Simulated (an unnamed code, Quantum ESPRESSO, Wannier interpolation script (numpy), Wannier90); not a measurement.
# ZnAg: spin Hall conductivity from Wannier functions

How well does ZnAg turn a charge current into a spin current?

Calculated with the unnamed code; PBE, plane waves, spinors with spin–orbit coupling; Wannier interpolation.

Report form: the programs' logs are mostly left out.

## Step 1: Set-up

It takes space group Cm (No. 8, monoclinic). The conventional cell has a = 4.975 Å, b = 2.873 Å, c = 4.418 Å, α = 90.00°, β = 90.38°, γ = 90.00°. Nearest to Zn lie 6 Ag at 2.75 to 2.77 Å and 6 Zn at 2.87 Å. Nearest to Ag lie 6 Zn at 2.75 to 2.77 Å and 6 Ag at 2.87 Å. Farther neighbours are not listed.

As a file:

```cif
data_structure
_symmetry_space_group_name_H-M 'P 1'
_symmetry_Int_Tables_number 1
_cell_length_a 2.8723
_cell_length_b 2.8723
_cell_length_c 4.4176
_cell_angle_alpha 90.326
_cell_angle_beta 90.326
_cell_angle_gamma 60.010
_cell_volume 31.56
loop_
_atom_site_label
_atom_site_type_symbol
_atom_site_fract_x
_atom_site_fract_y
_atom_site_fract_z
_atom_site_occupancy
Zn1 Zn 0.33332 0.33332 0.25000 1
Ag2 Ag 0.66667 0.66667 0.75000 1
```

The cell is taken from the Materials Project. The cell comes from a database of computed structures and need not be a phase that has been made.

## Step 2: Self-consistent run

A spin Hall current needs spin–orbit coupling here, so the states are spinors from the start. The run fixes the density and the energy scale for the windows of the Wannier step. A path through the zone is solved too, as a test for the model.

Contents of input.yaml:

```yaml
crystal:
  lattice:
    - [2.4873260551, -1.4363366924, 0.0]
    - [2.4873260551, 1.4363366924, 0.0]
    - [-0.0290379432, 0.0, 4.4175516368]
  atoms:
    - { symbol: Zn, position: [0.33332127, 0.33332127, 0.24999943] }
    - { symbol: Ag, position: [0.66667473, 0.66667473, 0.75000157] }
kpoints:
  mp_grid: { grid: [8, 8, 5] }
  band_path:
    path:
      - [0.0, 0.0, 0.0]
      - [-0.3333692405, 0.3333692405, 0.0]
      - [-0.6666307595, -0.3333692405, 0.0]
      - [-0.5, -0.5, 0.0]
      - [0.0, 0.0, 0.0]
      - [-0.5, -0.5, 0.5]
    npoints: 15
scf:
  occupations: { method: fermi_dirac, width: 0.05 }
  n_extra_bands: 15
  max_iter: 120
  lower_state_search: "off"
hamiltonian:
  xc: pbe
  pseudopotentials: { kind: paw_fr, paw: { folder: soft_1 } }
magnetization:
  noncollinear: true
  spin_orbit: true
output:
  write_bands: true
  eigenvalues: true
checkpoint:
  write: ck
```

The run is started by

```bash
$ dft run input.yaml --threads 4 --pin off --max-ram 9216MiB --backend cpu --events-out ev --progress --plain --runs-dir out
```

Elapsed: 11 s, on 4 threads of Arm Neoverse V2, shared host; peak memory 0.66 GiB; 41 s of CPU time.

This step gave:

- Fermi energy: 14.95 eV

The run, held to time reversal, converged; its Fermi energy lies at 14.95 eV on this program's zero.

## Step 3: Wannier functions

Hall sums need up to millions of k-points, far too many to solve directly. Wannier functions carry the Hamiltonian from a coarse mesh to any point. States in the frozen window are kept exactly on the mesh, and the wide outer window gives the s and p orbitals states to project on.

Trial orbitals: Zn 4s, Zn 4p, Zn 3d, Ag 5s, Ag 5p and Ag 4d (36 spinor functions). The windows are counted from the Fermi energy of the run before: outer to 39.5 eV above it, frozen to 3.0 eV.

input.yaml, the sections that differ from step 2:

```yaml
kpoints:
  mp_grid: { grid: [8, 8, 5] }
checkpoint:
  read: ck
output:
  wannier:
    kmesh: [6, 6, 3]
    projections:
      - { species: Zn, l: s, shell: 4 }
      - { species: Zn, l: p, shell: 4 }
      - { species: Zn, l: d, shell: 3 }
      - { species: Ag, l: s, shell: 5 }
      - { species: Ag, l: p, shell: 5 }
      - { species: Ag, l: d, shell: 4 }
    seedname: w
    disentanglement: { window: [5.24, 54.49], frozen_window: [5.24, 17.95] }
# crystal, scf, hamiltonian, magnetization: as in step 2
```

Run time: 28 s. Hardware: 4 threads; peak memory 0.94 GiB; 100 s of CPU time.

The run wrote the overlaps, projections and energies for the next step.

## Step 4: Sums over the zone

The spin Berry curvature peaks sharply where spin–orbit coupling splits states near the Fermi energy, so the sum is repeated on finer meshes, and a temperature smooths the occupation step.

A script picks the subspace from the projections, lowers the spread by a short descent, and takes spin and orbital operators from the orthonormalised projections. Pairs of states closer than 0.02 eV are damped in the spin and orbital sums (the key broadening serves the optics alone). Meshes are rounded to multiples of the Wannier mesh, and the results are averaged over the point group, which imposes its zeros and equalities. The tops of the windows are set anew from the energies on the Wannier mesh. 

Contents of berry.in:

```
seed = w
model = projections
fermi_energy = 14.94859
temperature = 300
threads = 4
electrons = 23
meshes = 18 18 9  42 42 21  66 66 33
reduce_mesh = true
outer_window = 5.24 53.24
frozen_window = 5.24 17.95
subspace_iterations = 15
spread_steps = 150
start = atomic
broadening = 0.05
plane = -0.0 -0.5 -0.5  0 1 0  0 0 1
plane_points = 61
node_window = 0.2
node_mesh = 14
bands_file = bands.tsv
path = 0 0 0  -0.33336924 0.33336924 0  -0.66663076 -0.33336924 -0  -0.5 -0.5 -0  0 0 0  -0.5 -0.5 0.5
check_window = 1.5
```

The run is started by

```bash
$ python berry.py berry.in
```

Wall time 77 s (4 threads); peak memory 0.59 GiB; 3.2 min of CPU time.

The model misses the run's bands near the Fermi energy by more than 50 meV r.m.s. or 400 meV, so its sums are not taken as properties.

This step gave:

* least singular value of the projections: 0.08113
* miss along the path near the Fermi energy, r.m.s.: 0.06304 eV
* miss along the path near the Fermi energy, largest: 0.1372 eV

## Step 5: A changed input

One choice of the model is changed to see whether the results hang on it: a long subspace iteration.

Contents of berry.in:

```
seed = w
model = projections
fermi_energy = 14.94859
temperature = 300
threads = 4
electrons = 23
meshes = 18 18 9  42 42 21
reduce_mesh = true
outer_window = 5.24 53.24
frozen_window = 5.24 17.95
spread_steps = 150
start = atomic
broadening = 0.05
subspace_iterations = 120
bands_file = bands.tsv
path = 0 0 0  -0.33336924 0.33336924 0  -0.66663076 -0.33336924 -0  -0.5 -0.5 -0  0 0 0  -0.5 -0.5 0.5
check_window = 1.5
```

The run is started by

```bash
$ python berry.py berry.in
```

Elapsed: 63 s, on 4 threads; peak memory 0.59 GiB.

Numbers from this step:

```yaml
gauge_invariant_spread: 22.13 Å²
miss_along_the_path_near_the_fermi_energy_r_m_s: 0.06293 eV
miss_along_the_path_near_the_fermi_energy_largest: 0.1441 eV
total_spread: 28.48 Å²
```

The miss along the path goes from 63 to 63 meV r.m.s. That is beyond the limits, so its sums don't count.

## Step 6: A variant

One choice of the model is changed to see whether the results hang on it: a higher frozen window.

Edit berry.in of step 5 so:

```diff
@@ -9,3 +9,3 @@
 outer_window = 5.24 53.24
-frozen_window = 5.24 17.95
+subspace_iterations = 15
 spread_steps = 150
@@ -13,3 +13,3 @@
 broadening = 0.05
-subspace_iterations = 120
+frozen_window = 5.24 20.95
 bands_file = bands.tsv
```

The run is started by

```bash
$ python berry.py berry.in
```

Elapsed: 40 s, on 4 threads; peak memory 0.59 GiB.

This step gave:

```
gauge-invariant spread                             : 24.00 Å²
miss along the path near the Fermi energy, r.m.s.  : 0.05236 eV
miss along the path near the Fermi energy, largest : 0.1538 eV
total spread                                       : 31.51 Å²
```

The miss along the path goes from 63 to 52 meV r.m.s. That is beyond the limits, so its sums don't count.

## Step 7: Outcome

```yaml
hall_conductivities: none obtained
```

No Hall value is taken from this chain: the model missed its limits, as told above.

[Logs and program files are shortened in this print: banners, set-up blocks, solver, clock and traceback lines can be left out without a mark of their own.]

[Logs are printed without paths, hosts, clocks, repeated set-up lines and the standing remarks that a program may print on its own settings, such as how far it seeks lower states.]

[Hosts, paths, dates, database ids (printed as entryN), source tags and the programs' standing remarks are cut or masked in the printed files.]

[Where a cell is said to come from a database of computed structures, the database is the Materials Project.]

[Lattice constants of own cells that a recipe calls measured were typed without a cited source.]

[This study's Quantum ESPRESSO runs used version 7.5.]
